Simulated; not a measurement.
# TaC: optical spectrum from first principles

What colour and refractive index does TaC have at this level of theory? The cell comes from an older database entry, whose edges can differ from later determinations, mostly by under a per cent.

Program: an electronic-structure code. Level of theory: DFT, PBE, plane-wave PAW, default files, scalar-relativistic, independent-particle optical response without local fields. Results are calculated unless marked as measured.

The database entry behind the starting cell differs from later determinations by our own check (0.1 to 0.3 % short, probably kX units), so it need not match the best structure at ambient conditions.

### Step 1. Starting point

The structure is cubic, space group Fm-3m (No. 225). Conventional cell: a = 4.446 Å, b = 4.446 Å, c = 4.446 Å, α = 90.00°, β = 90.00°, γ = 90.00°. Nearest to Ta lie 6 C at 2.22 Å. C has 6 Ta at 2.22 Å nearest. Farther neighbours are not listed.

### Step 2. Ground state and bands

First the ground state: is it a metal or has it a gap?

This step: DFT, PBE, plane-wave PAW, default files, scalar-relativistic, ground state.

Input file input.yaml:

```yaml
crystal:
  lattice:
    - [0.0, 2.223, 2.223]
    - [2.223, 0.0, 2.223]
    - [2.223, 2.223, 0.0]
  atoms:
    - { symbol: Ta, position: [0.0, 0.0, 0.0] }
    - { symbol: C, position: [0.5, 0.5, 0.5] }
kpoints:
  mp_grid: { grid: [9, 9, 9] }
  band_path:
    path:
      - [[0.0, 0.0, 0.0], [0.5, 0.0, 0.5], [0.5, 0.25, 0.75], [0.375, 0.375, 0.75], [0.0, 0.0, 0.0], [0.5, 0.5, 0.5], [0.625, 0.25, 0.625], [0.5, 0.25, 0.75], [0.5, 0.5, 0.5], [0.375, 0.375, 0.75]]
      - [[0.625, 0.25, 0.625], [0.5, 0.0, 0.5]]
    npoints: 6
scf:
  occupations: { method: fermi_dirac, width: 0.05 }
  n_extra_bands: 6
hamiltonian:
  xc: pbe
  pseudopotentials: { kind: paw }
output:
  forces: true
  stress: true
  populations: true
  write_bands: true
  write_density: true
  write_potential: true
  elf: true
  volumetric_format: npy
```

On the command line:

```sh
$ dft run input.yaml --threads 4 --pin off --max-ram 8192MiB --backend cpu --events-out ev --progress --plain --runs-dir out
```

Numbers of over 12 decimals in the logs are rounded to 6 here.

Log:

```text
scf.n_extra_bands = 6 over 9 filled bands (N_el = 17.0): the run solves 15 bands
Engine: dft, x86_64-unknown-linux-gnu
Pseudopotentials: kind: paw
Pseudopotential: Ta, paw, valence charge 13, recommended cutoff 420 eV (normal), Ta.paw
Pseudopotential: C, paw, valence charge 4, recommended cutoff 420 eV (normal), C.paw
Functional definition: PBE
  parameter kappa = 0.804
  parameter beta = 0.066725
  exchange = pbe_x(kappa = kappa, mu = beta*pi^2/3)
  correlation = pbe_c(beta = beta)
Crystal: 2 atoms, lattice volume = 21.971 Å³
Basis set: ecut = 420 eV, 411 PW (Γ), exchange–correlation on 48×48×48 points (8 copies of the dense FFT grid, shifted against one another)
Bands: 15, of which v1, the nominal top of the filled ones, is band 9 counted from 1 (8 counted from 0)
Symmetry: 48 space group operations
Space group: Fm-3m (ITA 225), of the structure as read, at distance tolerance 2.8e-5 Å
k-points: 35 of 729
Non-local potential: Ta, projectors of the file, l = 0: 3, l = 1: 2, l = 2: 2, l = 3: 1
Non-local potential: C, projectors of the file, l = 0: 2, l = 1: 2, l = 2: 1
PAW form: soft (Blöchl's): semilocal exchange-correlation on the pseudo side does not see the compensation charge
PAW one-centre angular grid: Ta, 590 points (default); XC on 64 Gauss nodes
PAW one-centre angular grid: C, 110 points (default); XC on 64 Gauss nodes
Initial density: superposition of atomic densities (neutral atoms: chi_scale 0, normalization atom), corrected by the library's trained network
Initial wavefunctions: pseudopotential atomic-orbital guess
Functional: x = pbe(κ = 0.804, μ = 0.219515), c = pbe(β = 0.066725)
SCF iter   1: F=—  HF=-10184.370624 eV  |F-HF|=—  |Δ(HF+E_count)|=         —  Δρ=2.97e-3  dr2=2.15e-3  ethr=1.77e-3  ⟨swp⟩=6.0  Hψ=2883  notcnv=0  defer=1
preconditioner: auto → none  [metal: Δε(μ)=0.117 eV  Ē_g=12.570 eV  σ=0.050 eV  W_gap=0.50  n_scr=8 (ndim 8)  ℏωp=23.8 eV  f_vac=0.000  D(μ)=1.28/eV (n_scr^D=14)  sad-step TF]
SCF iter   2: F=—  HF=-10184.370316 eV  |F-HF|=—  |Δ(HF+E_count)|=   3.08e-4  Δρ=2.21e-3  dr2=1.30e-3  ethr=1.27e-5  ⟨swp⟩=1.2  Hψ=831  notcnv=0  defer=2
SCF iter   3: F=—  HF=-10184.370100 eV  |F-HF|=—  |Δ(HF+E_count)|=   2.16e-4  Δρ=3.14e-4  dr2=1.88e-5  ethr=7.62e-6  ⟨swp⟩=1.7  Hψ=561  notcnv=0  defer=2
SCF iter   4: F=—  HF=-10184.370097 eV  |F-HF|=—  |Δ(HF+E_count)|=   2.68e-6  Δρ=6.30e-5  dr2=4.46e-7  ethr=1.11e-7  ⟨swp⟩=2.6  Hψ=752  notcnv=0  defer=2
iter 5 did not close the SCF: its close was put off for the readings that it lacked (scf_convergence_deferred on its scf_iter line)
SCF iter   5: F=-10184.370098 eV  HF=-10184.370098 eV  |F-HF|=2.65e-9  |Δ(HF+E_count)|=   2.31e-7  Δρ=1.10e-5  dr2=1.49e-8  ethr=2.62e-9  ⟨swp⟩=2.1  Hψ=636  notcnv=0  defer=2
SCF iter   6: F=-10184.370098 eV  HF=-10184.370098 eV  |F-HF|=2.58e-10  |Δ(HF+E_count)|=   8.35e-9  Δρ=1.83e-6  dr2=5.23e-10  ethr=8.77e-11  ⟨swp⟩=7.8  Hψ=2852  notcnv=0
SCF 1 converged in 6 iterations: F = -10184.370098 eV  dr2 = 5.23e-10
  greatest PAW one-centre occupation: 0.999 electrons in one spin orbital (limit 2), on the Ta atom at site 0 (counted from 0), in its partial waves of l = 0
NSCF: frozen V_eff on 62 k-points
SCF converged after 6 iterations
Free energy (F): -10184.370098 eV
Harris-Foulkes:  -10184.370098 eV  (|F-HF|=2.58e-10)
Internal energy: -10184.359478 eV  (E = F + TS)
E sigma→0 (E₀):  -10184.364788 eV
Entropy (-TS):   -0.010619 eV (-5.310 meV/atom)
Fermi energy:    20.116380 eV
--- Per-component energies (eV) ---
  E_band       = -62.098760
  E_kinetic    = 457.755196
  E_local      = -548.662083  (includes V_loc(G=0)·N_el)
  E_nonlocal   = 41.088918
  E_hartree    = 186.958650
  E_xc         = -268.380689
  E_vxc        = -266.112417  (∫ρ·V_xc dr)
  E_paw        = -8496.021586  (= ΣΔE_a)
  E_vpaw       = -120.085883  (= ΣTr[D̂ρ^β])
  E_aug_tail   = 0.000142  (compensation charges beyond the density's cutoff)
  E_ewald      = -1557.098026
  E_smearing   = -0.010619  (= −TS)
  E_closure    = -0.000000  (closes the sum)
  Σ components = -10184.370098   (vs F -10184.370098, Δ=0.00e0)
--- Forces (eV/Å), atoms counted from 1 ---
  atom   1  Ta    -0.00000000    -0.00000000     0.00000000
  atom   2  C      0.00000000    -0.00000000    -0.00000000
  max |Σ_I F_I| component: 5.46e-30 eV/Å
--- Stress (GPa, compression-positive) ---
        6.927401      -0.000000       0.000000
        0.000000       6.927401       0.000000
        0.000000      -0.000000       6.927401
  P = ⅓ Tr σ = 6.9274 GPa (69.274 kbar)
--- Band table (eV; the first three rows and the last of 35) ---
  k-point 0: bands = [... 5 lower, 18.8100, 18.8100, 18.8100, 19.6772, 19.6772, 19.6772, 20.8228, 20.8228, ... 2 higher]
  k-point 1: bands = [... 5 lower, 17.4165, 17.8896, 17.8896, 19.4089, 19.4089, 20.3776, 22.7007, 22.7007, ... 2 higher]
  k-point 2: bands = [... 5 lower, 15.4075, 16.3555, 16.3555, 20.2884, 20.2884, 21.0091, 25.3094, 25.3094, ... 2 higher]
  k-point 34: bands = [... 5 lower, 14.3952, 15.1390, 15.4687, 21.2267, 22.2166, 24.3030, 25.3238, 26.9661, ... 2 higher]
--- Löwdin populations: 2 sites ---
  site symbol       q [e]
     0     Ta     12.1354
     1      C      4.8082
  spilling = 0.003315 (of n_electrons = 17.000000)
```

Wall time 0.37 s (4 threads of Intel Xeon Platinum 8559C (Emerald Rapids), shared host); peak memory 0.35 GiB.

Numbers from this step:

| Quantity | Value |
| --- | --- |
| free energy | -10184.3701 eV |
| Fermi energy | 20.12 eV |
| electrons | 17 |
| symmetry operations | 48 |
| pressure | 6.927 GPa |
| volume | 21.97 Å³ |
| gap on the path | 0 eV |

There are states at the Fermi level within the smearing, so the occupations stay smeared and the carriers get a Drude term. The cell is left with a pressure of 6.9 GPa, as it stands unrelaxed at this level.

The electronic bands at the labelled points (eV, zero at the Fermi level; # counts the bands kept):

| point | #1 | #2 | #3 | #4 | #5 | #6 | #7 | #8 |
| --- | --- | --- | --- | --- | --- | --- | --- | --- |
| Γ | -14.79 | -1.31 | -1.31 | -1.31 | -0.44 | -0.44 | -0.44 | 0.71 |
| halfway | -13.05 | -5.93 | -3.23 | -2.39 | -2.39 | 1.60 | 3.24 | 3.24 |
| X | -12.71 | -4.58 | -4.55 | -1.72 | -1.72 | 2.68 | 4.18 | 4.18 |
| halfway | -12.30 | -4.84 | -4.75 | -3.76 | -0.59 | 3.59 | 4.18 | 4.21 |
| W | -11.80 | -5.27 | -4.97 | -4.97 | 1.67 | 1.67 | 4.19 | 5.07 |
| halfway | -11.86 | -5.67 | -4.91 | -4.37 | 0.30 | 2.71 | 4.16 | 5.55 |
| K | -11.92 | -5.88 | -4.87 | -3.81 | -0.57 | 3.22 | 4.07 | 6.38 |
| halfway | -12.57 | -6.01 | -4.67 | -4.30 | 0.15 | 2.19 | 2.39 | 3.91 |
| Γ | -14.79 | -1.31 | -1.31 | -1.31 | -0.44 | -0.44 | -0.44 | 0.71 |
| halfway | -13.18 | -5.21 | -4.08 | -4.08 | 0.47 | 0.47 | 1.07 | 5.86 |
| L | -10.32 | -8.73 | -5.48 | -5.48 | 2.79 | 2.79 | 3.78 | 5.40 |
| halfway | -11.00 | -7.73 | -5.13 | -4.94 | 1.40 | 2.74 | 3.40 | 7.38 |
| U | -11.92 | -5.88 | -4.87 | -3.81 | -0.57 | 3.22 | 4.07 | 6.38 |
| halfway | -11.86 | -5.67 | -4.91 | -4.37 | 0.30 | 2.71 | 4.16 | 5.55 |
| W | -11.80 | -5.27 | -4.97 | -4.97 | 1.67 | 1.67 | 4.19 | 5.07 |
| halfway | -11.15 | -7.45 | -5.07 | -4.84 | 1.69 | 1.95 | 3.70 | 7.46 |
| L | -10.32 | -8.73 | -5.48 | -5.48 | 2.79 | 2.79 | 3.78 | 5.40 |
| halfway | -11.00 | -7.73 | -5.13 | -4.94 | 1.40 | 2.74 | 3.40 | 7.38 |
| K | -11.92 | -5.88 | -4.87 | -3.81 | -0.57 | 3.22 | 4.07 | 6.38 |
| jump to U | -11.92 | -5.88 | -4.87 | -3.81 | -0.57 | 3.22 | 4.07 | 6.38 |
| halfway | -12.49 | -4.84 | -4.68 | -2.54 | -1.58 | 3.92 | 3.93 | 4.17 |
| X | -12.71 | -4.58 | -4.55 | -1.72 | -1.72 | 2.68 | 4.18 | 4.18 |

The electronic bands as a text plot (rows in eV, shown from -8.0 to 8.0 only):

```
    7.7 |       *                   ** *    *        *     *
    7.0 | *   ** ****           ** *       * **     * *   * * ***
    6.3 |*           *****        *     *     ******         *
    5.7 |    *         *  *    *      *  **     *  *   ***    *
    5.0 |            **    **                    **
    4.3 |  ** ************                     *****         ****
    3.7 |          *      *  **     **   ******     ********* **
    3.0 | *  *   ** *  *** **  ***      *********      *******  *
    2.3 |     ***    **   *  **         * **     *    ** **
    1.7 |  ***            *     ** *   *    *     *****    *
    1.0 |****        **    **  *  *   *      *   *          *
    0.3 | *         *  *     ** ** ****       *
   -0.3 |*              **     **** **         **            *
   -1.0 |*         *            ****                          *
   -1.7 | *     ***                *                           **
   -2.3 | ******  *             ** *                           *
   -3.0 |    *     *                **
   -3.7 |     **        **     *    **         *             **
   -4.3 |  **   *** *  *     ***      *      ** ** **       *   *
   -5.0 |       *  ************       ***  ************   ******
   -5.7 |    *        ****               **    *** *   ***   **
   -6.3 |     **             **        *      *     *
   -7.0 |                 ***                *              *
   -7.7 |                               *   *        *     *
         Γ       X    W  K        Γ      L     U  W     L   K|U X
```

ELF in the ac plane of the conventional cell at fractional y = 0.000, with atoms of Ta and C within 0.2 Å of it. It is the smooth field of the valence electrons, not physical close to the nuclei.

Ten even steps from '0' (0.12) to '9' (0.76), each cell a mean:
```
38627942794385
88316999983168
42014677752113
33321122212234
99730367521589
68932886852797
06934830672792
27943853862794
99831688831699
77521134201467
22122343332112
75215899973036
68527976893288
06727920693483
```

Valence density in the ac plane of the conventional cell at fractional y = 0.000, with atoms of Ta and C within 0.2 Å of it. It is the smooth field of the valence electrons, not physical close to the nuclei.

Ten even steps from '_' (0.3 e/Å³) to '@' (4.4 e/Å³), each cell a mean:
```
@@@@==____::----::..__::##@@
%%++..____..::::..______--##
::..__________..__________::
______________..____________
....______..==++--________..
--::..__..++@@@@%%--____..::
----..__::%%@@%%@@++....::--
--::..__::##@@@@@@==____::--
::..______--##%%++..____..::
..__________::::..__________
..__________________________
++--________......______..==
@@%%--____..::--::..__..++@@
%%@@++....::------..__::%%@@
```

### Step 3. Spectrum

With the density converged, the vertical transitions are summed over the zone.

This step: DFT, PBE, plane-wave PAW, default files, scalar-relativistic, independent-particle optical response without local fields.

input.yaml, the sections that differ from step 2:

```yaml
kpoints:
  mp_grid: { grid: [11, 11, 11] }
scf:
  occupations: { method: fermi_dirac, width: 0.05 }
output:
  optics:
    e_range: [0, 20]
    de: 0.05
    sigma: 0.15
    drude_damping: 0.03
    nscf_kmesh: { grid: [14, 14, 14] }
    bands: { spectra_wanted_up_to: 20 }
# crystal, hamiltonian: as in step 2
```

Log:

```text
[...]
Crystal: 2 atoms, lattice volume = 21.971 Å³
Basis set: ecut = 420 eV, 411 PW (Γ)
Bands: 13, of which v1, the nominal top of the filled ones, is band 9 counted from 1 (8 counted from 0)
[... 1 set-up line as in the run before ...]
[...]
k-points: 56 of 1331
[...]
SCF iter   1: F=—  HF=-10184.378019 eV  |F-HF|=—  |Δ(HF+E_count)|=         —  Δρ=1.56e-3  dr2=2.07e-4  ethr=1.77e-3  ⟨swp⟩=5.9  Hψ=3839  notcnv=0
[...]
SCF iter   8: F=-10184.378142 eV  HF=-10184.378142 eV  |F-HF|=9.09e-12  |Δ(HF+E_count)|=  1.82e-11  Δρ=1.33e-7  dr2=1.47e-12  ethr=1.00e-12  ⟨swp⟩=2.2  Hψ=1509  notcnv=0
SCF 1 converged in 8 iterations: F = -10184.378142 eV  dr2 = 1.47e-12
[...]
NSCF: frozen V_eff on 104 k-points
output.optics: what the bands over the 23 summed would add to eps1, eps2 and the energy-loss function is held between a lower and an upper bound (6 Lanczos steps). eps1, eps2 and their loss function (loss_summed_bands) are given on every row as the summed bands alone make them. Along an axis, on a row where the two bounds hold the loss function to about 1 % of the greater of itself and 0.5 % of |1/eps|, its cell (loss_completed) is given, with the completed eps1 and eps2 that it is formed of (a cell that is left empty reads nan in the table and null in the record). The two bounds hold it so along every axis on all 400 rows up to 20.000 eV. [rest of the remark cut]
SCF converged after 8 iterations
Free energy (F): -10184.378142 eV
[...]
Internal energy: -10184.372063 eV  (E = F + TS)
E sigma→0 (E₀):  -10184.375102 eV
Entropy (-TS):   -0.006079 eV (-3.039 meV/atom)
Fermi energy:    20.256242 eV
[...]
--- Band table (eV; the first three rows and the last of 56) ---
  k-point 0: bands = [... 5 lower, 18.8195, 18.8195, 18.8195, 19.6543, 19.6543, 19.6543, 20.8330, 20.8330]
  k-point 1: bands = [... 5 lower, 17.7566, 18.1809, 18.1809, 19.3351, 19.3351, 20.2366, 22.2545, 22.2545]
  k-point 2: bands = [... 5 lower, 16.1396, 16.8641, 16.8641, 19.9087, 19.9087, 20.7718, 24.3393, 24.3393]
  k-point 55: bands = [... 5 lower, 14.4612, 15.1543, 15.4209, 21.2534, 22.1799, 24.3129, 25.4817, 26.6997]
```

Elapsed: 4.1 s, on 4 threads; peak memory 0.77 GiB.

Numbers from this step:

```
main peak of the optical conductivity above 1 eV, first axis : 8.860 eV
Drude plasma energy, first axis                              : 8.307 eV
bands summed                                                 : 23
spectra valid up to                                          : 27.52 eV
program's estimate of the k-sum error in Im epsilon          : 0.45 %
electrons in the f-sum                                       : 15.25
```

The Im ε, any direction has structure finer than the step of the table below, so its rows give means over 1 eV, whole bins alone (the curve runs from 0.3 to 20 eV). Peaks (eV: height): 4.8: 18.7, 8.8: 11.5, 11.7: 6.36.

The Im ε, any direction by photon energy; means over each step:

| photon energy (eV) | Im ε, any direction |
| --- | --- |
| 1 | 15.8 |
| 2 | 8.40 |
| 3 | 6.15 |
| 4 | 9.92 |
| 5 | 15.9 |
| 6 | 10.4 |
| 7 | 9.64 |
| 8 | 6.67 |
| 9 | 7.58 |
| 10 | 5.08 |
| 11 | 4.11 |
| 12 | 5.48 |
| 13 | 3.42 |
| 14 | 2.19 |
| 15 | 1.89 |
| 16 | 0.986 |
| 17 | 0.919 |
| 18 | 1.27 |
| 19 | 1.13 |

Table of Re ε, any direction by photon energy:

| photon energy (eV) | Re ε, any direction |
| --- | --- |
| 0.5 | -252 |
| 1.0 | -53.3 |
| 1.5 | -19.5 |
| 2.0 | -8.17 |
| 2.5 | -1.41 |
| 3.0 | 3.38 |
| 3.5 | 6.34 |
| 4.0 | 9.47 |
| 4.5 | 9.58 |
| 5.0 | 0.0588 |
| 5.5 | -0.680 |
| 6.0 | -1.03 |
| 6.5 | -0.0742 |
| 7.0 | 0.0428 |
| 7.5 | -2.95 |
| 8.0 | -0.764 |
| 8.5 | 0.614 |
| 9.0 | -5.12 |
| 9.5 | -2.37 |
| 10.0 | -0.925 |
| 10.5 | -2.08 |
| 11.0 | -1.58 |
| 11.5 | 0.446 |
| 12.0 | -2.09 |
| 12.5 | -3.11 |
| 13.0 | -2.83 |
| 13.5 | -2.75 |
| 14.0 | -2.13 |
| 14.5 | -1.85 |
| 15.0 | -1.97 |
| 15.5 | -1.95 |
| 16.0 | -1.43 |
| 16.5 | -0.985 |
| 17.0 | -0.644 |
| 17.5 | -0.391 |
| 18.0 | -0.350 |
| 18.5 | -0.508 |
| 19.0 | -0.777 |
| 19.5 | -0.437 |
| 20.0 | -0.447 |

Loss function −Im 1/ε at q → 0, any direction against energy loss; read off at these points:

| energy loss (eV) | loss function −Im 1/ε at q → 0, any direction |
| --- | --- |
| 0.50 | 5.4e-4 |
| 1.00 | 0.00414 |
| 1.50 | 0.0214 |
| 2.00 | 0.0609 |
| 2.50 | 0.161 |
| 2.65 | 0.173 |
| 3.00 | 0.126 |
| 3.50 | 0.0786 |
| 4.00 | 0.0527 |
| 4.50 | 0.0445 |
| 5.00 | 0.0617 |
| 5.50 | 0.0822 |
| 6.00 | 0.0958 |
| 6.50 | 0.110 |
| 7.00 | 0.0969 |
| 7.50 | 0.110 |
| 8.00 | 0.154 |
| 8.50 | 0.147 |
| 9.00 | 0.0816 |
| 9.50 | 0.181 |
| 10.00 | 0.169 |
| 10.50 | 0.172 |
| 11.00 | 0.228 |
| 11.25 | 0.269 |
| 11.50 | 0.199 |
| 12.00 | 0.160 |
| 12.50 | 0.149 |
| 13.00 | 0.175 |
| 13.50 | 0.182 |
| 14.00 | 0.234 |
| 14.50 | 0.268 |
| 15.00 | 0.254 |
| 15.50 | 0.238 |
| 16.00 | 0.317 |
| 16.50 | 0.504 |
| 17.00 | 0.735 |
| 17.50 | 0.853 |
| 18.00 | 0.678 |
| 18.50 | 0.630 |
| 19.00 | 0.613 |
| 19.50 | 0.835 |
| 20.00 | 0.911 |

Values under 1 per cm are given as 1. The absorption coefficient, any direction by photon energy:

| photon energy (eV) | absorption coefficient, any direction (1/cm) |
| --- | --- |
| 0.500 | 8.1e5 |
| 1.000 | 7.4e5 |
| 1.500 | 6.9e5 |
| 2.000 | 6.5e5 |
| 2.500 | 4.9e5 |
| 3.000 | 4.1e5 |
| 3.500 | 4.3e5 |
| 4.000 | 5.3e5 |
| 4.500 | 1.0e6 |
| 5.000 | 1.4e6 |
| 5.500 | 1.4e6 |
| 6.000 | 1.5e6 |
| 6.500 | 1.4e6 |
| 7.000 | 1.6e6 |
| 7.500 | 1.8e6 |
| 8.000 | 1.5e6 |
| 8.500 | 1.5e6 |
| 9.000 | 2.6e6 |
| 9.500 | 1.8e6 |
| 10.000 | 1.9e6 |
| 10.500 | 2.1e6 |
| 11.000 | 1.9e6 |
| 11.500 | 1.8e6 |
| 12.000 | 2.4e6 |
| 12.500 | 2.6e6 |
| 13.000 | 2.5e6 |
| 13.500 | 2.5e6 |
| 14.000 | 2.2e6 |
| 14.500 | 2.2e6 |
| 15.000 | 2.4e6 |
| 15.500 | 2.3e6 |
| 16.000 | 2.0e6 |
| 16.500 | 1.8e6 |
| 17.000 | 1.6e6 |
| 17.500 | 1.5e6 |
| 18.000 | 1.7e6 |
| 18.500 | 1.9e6 |
| 19.000 | 2.0e6 |
| 19.500 | 1.7e6 |
| 20.000 | 1.7e6 |

The reflectivity at normal incidence, any direction has structure finer than the step of the table below, so its rows give means over 0.5 eV, whole bins alone (the curve runs from 0.3 to 20 eV). Peaks (eV: height): 4.90: 50.4, 7.40: 48.6, 9.15: 59.1, 10.75: 43.5, 13.80: 55.2, 15.80: 59.0, 19.05: 38.4.

Reflectivity at normal incidence, any direction against photon energy; means over each step:

| photon energy (eV) | reflectivity at normal incidence, any direction (%) |
| --- | --- |
| 1.0 | 93.5 |
| 1.5 | 81.4 |
| 2.0 | 64.7 |
| 2.5 | 40.9 |
| 3.0 | 27.7 |
| 3.5 | 29.9 |
| 4.0 | 35.4 |
| 4.5 | 45.3 |
| 5.0 | 49.7 |
| 5.5 | 46.7 |
| 6.0 | 44.6 |
| 6.5 | 41.0 |
| 7.0 | 43.1 |
| 7.5 | 47.1 |
| 8.0 | 38.6 |
| 8.5 | 35.7 |
| 9.0 | 53.5 |
| 9.5 | 45.7 |
| 10.0 | 37.8 |
| 10.5 | 42.9 |
| 11.0 | 38.4 |
| 11.5 | 31.6 |
| 12.0 | 43.0 |
| 12.5 | 49.3 |
| 13.0 | 51.3 |
| 13.5 | 52.9 |
| 14.0 | 51.6 |
| 14.5 | 46.8 |
| 15.0 | 49.7 |
| 15.5 | 57.4 |
| 16.0 | 56.8 |
| 16.5 | 48.0 |
| 17.0 | 37.4 |
| 17.5 | 27.7 |
| 18.0 | 24.8 |
| 18.5 | 28.6 |
| 19.0 | 36.4 |
| 19.5 | 30.5 |

At chosen wavelengths:

| wavelength (nm) | n | k | R (%) | 1/α |
| --- | --- | --- | --- | --- |
| 1550 | 0.74 | 9.727 | 97.0 | 13 nm |
| 800 | 1.17 | 4.358 | 80.3 | 15 nm |
| 532 | 1.35 | 2.365 | 51.4 | 18 nm |
| 365 | 2.70 | 1.236 | 29.0 | 23 nm |
| 308 | 3.38 | 1.332 | 35.5 | 18 nm |
| 248 | 2.85 | 2.842 | 50.2 | 6.9 nm |
| 193 | 2.11 | 2.161 | 41.1 | 7.1 nm |

A polished face would reflect 55 % of daylight and look yellow (CIE x = 0.373, y = 0.389 under D65).

### Step 4. What came out

```
gap on the path                                              : 0 eV
main peak of the optical conductivity above 1 eV, first axis : 8.86 eV
Drude plasma energy, first axis                              : 8.31 eV
```

**Reading.** At this level (PBE, independent particles) TaC is a metal with a Drude plasma energy of 8.3 eV; it reflects 57 % at 550 nm. Along x the bare Drude plasma energy is 8.3 eV; Re ε first rises through zero at 2.62 eV, far lower, because interband transitions screen the carriers. Im ε is 5.8 there, so the loss peak at that energy is weak. A polished face would reflect 55 % of daylight and look yellow (CIE x = 0.373, y = 0.389 under D65). In the base run ε includes the program's bounded estimate of what the bands above those summed add. The carriers' damping of 0.03 eV is typed, not computed; at 0.8 eV the carriers give 28 % of Im ε along the first axis; the rest comes from the sum over bands, which at low energy also holds close bands and the noise of the mesh. Spin-orbit coupling is left out although heavy atoms are present. The Fermi-Dirac width of 0.05 eV acts as an electron temperature of 580 K in the carriers' term.

[Logs are printed without paths, hosts, clocks, repeated set-up lines and the standing remarks that a program may print on its own settings, such as how far it seeks lower states.]

[Hosts, paths, dates, database ids (printed as entryN), source tags and the programs' standing remarks are cut or masked in the printed files.]
